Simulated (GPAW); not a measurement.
```cif
data_mgo
_symmetry_space_group_name_H-M 'Fm-3m'
_symmetry_Int_Tables_number 225
_cell_length_a 4.2170
_cell_length_b 4.2170
_cell_length_c 4.2170
_cell_angle_alpha 90.000
_cell_angle_beta 90.000
_cell_angle_gamma 90.000
_cell_volume 74.99
loop_
_atom_site_label
_atom_site_type_symbol
_atom_site_symmetry_multiplicity
_atom_site_Wyckoff_symbol
_atom_site_fract_x
_atom_site_fract_y
_atom_site_fract_z
_atom_site_occupancy
Mg1 Mg 4 a 0.00000 0.00000 0.00000 1
O1 O 4 b 0.50000 0.00000 0.00000 1
_calc_subject 'MgO (Periclase): optical spectrum from first principles'
_calc_method 'DFT, PBE, plane-wave PAW (GPAW data sets), scalar-relativistic, RPA, optical limit (and 2 further levels or steps)'
_calc_program 'GPAW 26.7.0'
_calc_settings_of_one_run 'response mesh 14×14×14, line width 0.15 eV, local field cutoff 50 eV, cutoff 500 eV, RPA kernel'
_calc_cost '3 runs, 23 s in all on 1 thread of Intel Xeon Platinum 8375C at 2.90GHz (Ice Lake), shared host (the runs of this entry)'
_calc_notes 'The database entry behind the starting cell differs from later determinations by our own check (about 0.1 % long). In this version of GPAW the matrix elements of the optical limit are incomplete, which can lower ε − 1 by up to a tenth where first-row anions or d states rule, and shift it by more in d metals. Excitons and phonon-assisted transitions are missing; PBE gaps are as a rule too small, which pulls the onset down and ε∞ up. Distinct maxima of Im ε, read by a parabola through the highest points, lie at 8.91 eV (3.5), 9.37 eV (3.1), 10.16 eV (3.2) and 11.04 eV (4.6).'
_calc_electronic_dielectric_constant_eps_infinity_mean_over_x_y_and_z_by_symmetry_where_fewer_were_run_rpa '3.04'
_calc_main_peak_of_im_epsilon_first_axis '11.0 eV'
```

[Machine, clock and banner lines and Python warnings are left out of the logs.]

[Logs are printed without paths, hosts, clocks, repeated set-up lines and the standing remarks that a program may print on its own settings, such as how far it seeks lower states.]

[Hosts, paths, dates, database ids (printed as entryN), source tags and the programs' standing remarks are cut or masked in the printed files.]
